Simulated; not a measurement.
# Si_Sn (+1) in a 72-atom cell of SnO2 (P4_2/mnm), part 2 of 2

One charge state (+1) of a substitutional impurity in SnO2 (P4_2/mnm), run in a cell of 72 host atoms with 1 Sn taken out and 1 Si put in.

Plane-wave PAW DFT, r2SCAN; relaxation and single points of a defect supercell at fixed charge in a uniform background.

So far: The structure; Relaxing the atoms, r2SCAN.

## 3. Levels and charges at this geometry

Level of this step: plane-wave PAW DFT, r2SCAN; single point of a charged defect supercell on the structure relaxed with r2SCAN; PAW set soft_1.

Defect states can disperse in a cell of this size, so the energy is taken again at a 2×2×2 shifted mesh, on the relaxed structure. This run also reports how far each state near the gap is spread, and the spin density at the nuclei.

The sampling is now a 2×2×2 shifted mesh.

Input file qp1_M1.point/input.yaml:

```yaml
crystal:
  checkpoint: "../qp1_M1.relax.run"
  host: checkpoint
total_charge: 1
basis:
  ecutwfc: 500
  xc_grid: 2
hamiltonian:
  xc: r2scan
  pseudopotentials: { kind: paw, paw: { folder: soft_1 } }
kpoints:
  mp_grid: { grid: [2, 2, 2], shift: [0.5, 0.5, 0.5] }
magnetization:
  spin_polarized: true
  initial_magnetization: 1
  spin_locking: { lock_magnetization: hard }
scf:
  occupations: { method: fermi_dirac, width: 0.01 }
  max_iter: 100
output:
  forces: true
  eigenvalues: true
  charged_corrections:
    epsilon: [4.6, 4.6, 4.91]
    static_epsilon: [13.48, 13.48, 10.42]
    defect_position: [0.5, 0.5, 0.666667]
  eigenstates: { localisation: true }
  populations: true
  efg: {}
checkpoint:
  read: "../qp1_M1.relax.run"
  write: "../qp1_M1.point.run"
  compress: false
  write_wavefunctions: false
  write_every: 100000
```

Run with:

```
$ dft run input.yaml --threads 4 --pin off --max-ram 15073MiB --backend cpu --events-out ev --progress --plain --runs-dir out
```

Numbers of over 12 decimals in the logs are rounded to 6 here.

The log of the run:

```text
[...]
Warning: at least one further symmetry operation maps every atom of the structure, as the run holds it, onto an atom to within 2.38e-5 (fractional), and is not used: no operation is sought that the atoms, as the run holds them, miss by more than 2.00e-5, [...]
[...]
crystal.checkpoint: the structure is that of <dir>, a `relax` run, at its step 6: its result, under r2scan at a charge of 1 e; 72 atoms read, 0 with a starting moment; crystal.structure_sha256 for this input is
Sn: output.efg is read without spin–orbit coupling, which moves field gradients at and beside such atoms by some per cent and up to a factor of two; PAW files take it under magnetization.noncollinear and magnetization.spin_orbit
[...]
Crystal: 72 atoms, lattice volume = 869.415 Å³
Basis set: ecut = 500 eV, 22119 PW (Γ), exchange–correlation on 144×144×144 points (8 copies of the dense FFT grid, shifted against one another)
Bands: 379, of which v1, the nominal top of the filled ones, is band 307 counted from 1 (306 counted from 0)
Symmetry: 1 space group operations
[...]
k-points: 4 of 8 (time reversal used)
[...]
Stability of the state it starts from, as read at its close in the collinear treatment: not read, because the mixer in use, unlike msr1, does not test its closes by its own steps (another_mixer); its run was given moments
Starting moments: Σ|m| = 1 μB on 72 of 72 sites; this step starts from the density that it was given
[...]
SCF iter   9: F=-166841.470034 eV  HF=-166841.470034 eV  |F-HF|=4.42e-9  |Δ(HF+E_count)|=   3.35e-8  Δρ=5.47e-7 (↑5.44e-7 ↓5.47e-7)  dr2=6.02e-9  dr2_τ=1.40e-10  dr2_m=8.00e-11  M=1.000 μB ∫|m|=1.189 μB  ethr=9.08e-12  ⟨swp⟩=3.0  Hψ=6664  notcnv=0
SCF 1 converged in 9 iterations: F = -166841.470034 eV  dr2 = 6.02e-9
[...]
this state was not tested for a lower state beside it, because the mixer in use, unlike msr1, does not test its closes by its own steps (another_mixer; see scf.mixing.algorithm and scf.lower_state_search)
SCF converged after 9 iterations
Magnetization: 1.0000 μB (307.0000 up, 306.0000 down)
Absolute magnetization: 1.1902 μB (∫|ρ↑−ρ↓|, with the PAW one-centre terms)
[...]
Per-site moments (μB) at R_I (Å): [(-0.000271694, 0.850046), (-0.000177938, 0.853813), (0.00377259, 0.850046), [... 69 left out ...]
Free energy (F): -166841.470034 eV
[...]
Internal energy: -166841.470034 eV  (E = F + TS)
E sigma→0 (E₀):  -166841.470034 eV
Entropy (-TS):   -0.000000 eV (-0.000 meV/atom)
Fermi energy:    8.635870 (↑ 10.000828, ↓ 8.599619) eV
[...]
--- Forces (eV/Å), atoms counted from 1 ---
  atom   1  Sn     0.00594927     0.00520709    -0.01441891
  atom   2  Sn     0.00481690     0.00290577    -0.00730538
  [... 15 atoms left out ...]
  atom  18  O     -0.00697756    -0.00766463    -0.01587810
  [... 9 atoms left out ...]
  atom  28  O      0.00761030     0.00282203    -0.00271344
  [... 5 atoms left out ...]
  atom  34  O     -0.00159143    -0.00810013     0.00275826
  atom  35  O      0.00277967    -0.00012565     0.00003979
  [... 9 atoms left out ...]
  atom  45  O      0.00290847     0.00747397    -0.00291235
  [... 5 atoms left out ...]
  atom  51  O     -0.00620161    -0.00337976     0.00211600
  [... 4 atoms left out ...]
  atom  56  Sn    -0.01374114    -0.01355697     0.00264560
  [... 5 atoms left out ...]
  atom  62  Sn     0.01183337     0.01384933    -0.00330387
  [... 5 atoms left out ...]
  atom  68  Si    -0.00079336     0.00080953     0.00086049
  [... 2 atoms left out ...]
  atom  71  O      0.00732249     0.00717379     0.01524422
  [... 1 atom left out ...]
  max |Σ_I F_I| component: 1.16e-3 eV/Å
--- PAW observables at the nuclei: V_zz in 10²¹ V/m², potentials from the cell's mean, atoms counted from 1 ---
  [... 34 lines on atoms farther from the defect left out ...]
  atom  18  O  V_zz =    -5.123038   η = 0.9932   by run symmetry: allowed
            electrostatic potential = -626.270388 V   contact ρ = 2156.200913 e/Å³   contact ρ_s (e/Å³): all electrons +0.165906, valence +0.468740
  [... 18 lines on atoms farther from the defect left out ...]
  atom  28  O  V_zz =    -7.535996   η = 0.5374   by run symmetry: allowed
[...]
atom  34  O  V_zz =    -7.536838   η = 0.5373   by run symmetry: allowed
[...]
atom  35  O  V_zz =   -10.434205   η = 0.1226   by run symmetry: allowed
[...]
atom  45  O  V_zz =    -7.541597   η = 0.5371   by run symmetry: allowed
[...]
atom  51  O  V_zz =    -7.537135   η = 0.5371   by run symmetry: allowed
[...]
atom  56  Sn V_zz =   +11.335640   η = 0.2598   by run symmetry: allowed
[...]
atom  62  Sn V_zz =   +11.338998   η = 0.2604   by run symmetry: allowed
[...]
atom  68  Si V_zz =    -0.854853   η = 0.3391   by run symmetry: allowed
[...]
atom  71  O  V_zz =    -5.112986   η = 0.9959   by run symmetry: allowed
[...]
F Makov-Payne    = n/a  (the rows are of the electrons' constant alone; dft place-levels tells what screens the charge)
[...]
--- Band table (eV; the first three rows and the last of 8) ---
[...]
[... further k-points left out ...]
--- Löwdin populations: 72 sites ---
  site symbol       q [e]    m [muB]
     0     Sn     12.1360    -0.0013
     1     Sn     12.1439    -0.0009
  [... 15 atoms left out ...]
    17      O      6.7313     0.1866
  [... 9 atoms left out ...]
    27      O      6.7651     0.1053
  [... 5 atoms left out ...]
    33      O      6.7651     0.1053
    34      O      6.8503     0.0120
  [... 9 atoms left out ...]
    44      O      6.7651     0.1051
  [... 5 atoms left out ...]
    50      O      6.7651     0.1053
  [... 4 atoms left out ...]
    55     Sn     12.1489    -0.0062
  [... 5 atoms left out ...]
    61     Sn     12.1489    -0.0062
  [... 5 atoms left out ...]
    67     Si      2.3806    -0.0201
  [... 2 atoms left out ...]
    70      O      6.7311     0.1870
  [... 1 atom left out ...]
  spilling = 0.005088 (of n_electrons = 613.000000)
```

Run time: 5.7 min. Hardware: 4 threads of Arm Neoverse V2, shared host; peak memory 7.9 GiB.

The column dr2 measures how far the density is from self-consistency, as an energy; F and HF (Harris–Foulkes) agree once it is small.

Under r2SCAN at a 2×2×2 shifted mesh the largest force component on this structure is 0.02 eV/Å.

From eigenstates.tsv, first k-point; energies on the run's zero. The participation number counts the atoms that a state is spread over, of 72; bands count from 0.

```csv
spin,band,energy (eV),occupation,participation,largest share on,share
down,300,8.156,1.00,38.3,O60,0.04
down,301,8.181,1.00,31.6,O28,0.06
down,302,8.190,1.00,24.2,O11,0.10
down,303,8.235,1.00,34.6,O36,0.06
down,304,8.257,1.00,34.4,O22,0.06
down,305,8.447,1.00,35.3,O71,0.07
down,306,8.751,0.00,11.9,O71,0.16
down,307,11.500,0.00,68.9,Sn14,0.02
down,308,12.923,0.00,40.3,Sn56,0.07
down,309,13.009,0.00,47.9,Sn20,0.04
down,310,13.252,0.00,62.5,Sn7,0.04
up,301,8.093,1.00,38.9,O36,0.04
up,302,8.130,1.00,35.3,O11,0.06
up,303,8.172,1.00,35.9,O36,0.04
up,304,8.196,1.00,30.2,O5,0.07
up,305,8.222,1.00,37.1,O11,0.05
up,306,8.521,1.00,46.6,O27,0.03
up,307,11.482,0.00,68.9,Sn14,0.02
up,308,12.904,0.00,40.1,Sn56,0.07
up,309,12.992,0.00,47.9,Sn20,0.04
up,310,13.239,0.00,62.3,Sn7,0.04
up,311,13.691,0.00,59.6,Sn13,0.03
```

Under r2SCAN at the first k-point of a 2×2×2 shifted mesh, the highest filled state is spin up, spread over 47 of 72 atoms, and the lowest empty one, 0.23 eV above it, is spin down, spread over 12 of 72 atoms.

Löwdin populations of the atoms near the centre, and their excess over far atoms of the same element, which can also hold differences between inequivalent host sites (the log counts sites from 0):

```csv
atom,distance from the centre (Å),electrons,excess
Si68,0.01,2.381,-
O28,1.83,6.765,-0.087
O45,1.84,6.765,-0.087
O34,1.84,6.765,-0.087
O51,1.84,6.765,-0.087
O18,1.85,6.731,-0.121
O71,1.86,6.731,-0.121
Sn62,3.15,12.149,0.010
```

The largest moments in the atoms' spheres: O71 0.16, O18 0.16, O28 0.09, O34 0.09, O51 0.09, O45 0.09 μB.

Contact couplings A = (2/3) μ0 ge μB gN μN ρs / (2S h), for each element's most abundant magnetic isotope:

```csv
atom,isotope,distance from the centre (Å),contact spin density (e/Å³),A (MHz)
Sn56,119Sn,3.15,-0.275,68.4
Sn62,119Sn,3.15,-0.275,68.4
Sn67,119Sn,3.68,-0.271,67.4
Sn61,119Sn,3.68,-0.271,67.3
Sn7,119Sn,3.67,-0.271,67.3
Sn13,119Sn,3.68,-0.271,67.2
Sn31,119Sn,3.68,-0.176,43.8
Sn25,119Sn,3.68,-0.176,43.8
Sn49,119Sn,3.69,-0.176,43.7
Sn43,119Sn,3.69,-0.176,43.7
```

From the caveats of place-levels on the r2SCAN run of this state at a 2×2×2 shifted mesh, each cut to its opening words:

- charge +1 (1 μB): a band-filling correction moves a carrier to the host's band edge, which changes its energy by -0.072 eV
- charge +1 (1 μB): its displacements don't fall off away from the defect: farther atoms stand 0.01 Å off the host's places
- charge +1 (1 μB): flagged: stability check not made

## 4. Results

| Quantity | Value |
| --- | --- |
| charge | +1 |
| total moment | 1.00 μB, locked in the input |
| energy gained in the first finished relaxation of this state as set up | 3.79 eV, from the randomly displaced start |
| largest displacement from the ideal sites | 0.24 Å |
| neighbours of Si68 | O 1.84, O 1.84, O 1.84, O 1.84, O 1.85, O 1.85 Å |
| move of Si68 off its site | 0.00 Å |
| highest filled state at the first k-point | spin up, spread over 47 of 72 atoms |
| lowest empty state at the first k-point | 0.23 eV above it, spin down, spread over 12 of 72 atoms |
| largest moment in an atom's sphere | 0.16 μB on O71; 1 other comes within a tenth of that |

In words: At charge +1 the cell relaxes by 3.79 eV from its start (a figure that depends in part on that start) in its first finished relaxation; after the last one (r2SCAN) atoms stand up to 0.24 Å from the ideal sites; at the first k-point the highest filled state is spread over 47 of 72 atoms and the lowest empty one lies 0.23 eV above it. place-levels (r2SCAN) holds charge +1 at 1 μB, and puts (+1/0) at -0.01 eV (with band filling) above the valence top, with a gap of 1.80 eV. The energy fell by 3.789 eV from the randomly displaced start; against the sites as typed, O28 ends farthest off, by 0.24 Å, once the mean shift is taken out. Against a neutral run at the same places, place-levels reads the difference in charge as narrow (1.63 Å where it is widest against the cell, wide from 1.65 Å); the carrier so read can be that of either run. Under r2SCAN at a 2×2×2 shifted mesh, the place-levels run that reads this state adds a band-filling term of -0.07 eV, which it does where it finds carriers beyond a band edge of the host. Limits: r2SCAN makes the gap too small and tends to spread out bound carriers; spin–orbit coupling, which can matter with heavy atoms, is left out.

[Logs are printed without paths, hosts, clocks, repeated set-up lines and the standing remarks that a program may print on its own settings, such as how far it seeks lower states.]

[Hosts, paths, dates, database ids (printed as entryN), source tags and the programs' standing remarks are cut or masked in the printed files.]

[A defect's name tells the site on which it was built; relaxed atoms can leave that site.]

[For some hosts the program warned that the k-mesh of the response run may be too coarse for force constants and the static dielectric constant; such warnings are not shown here.]
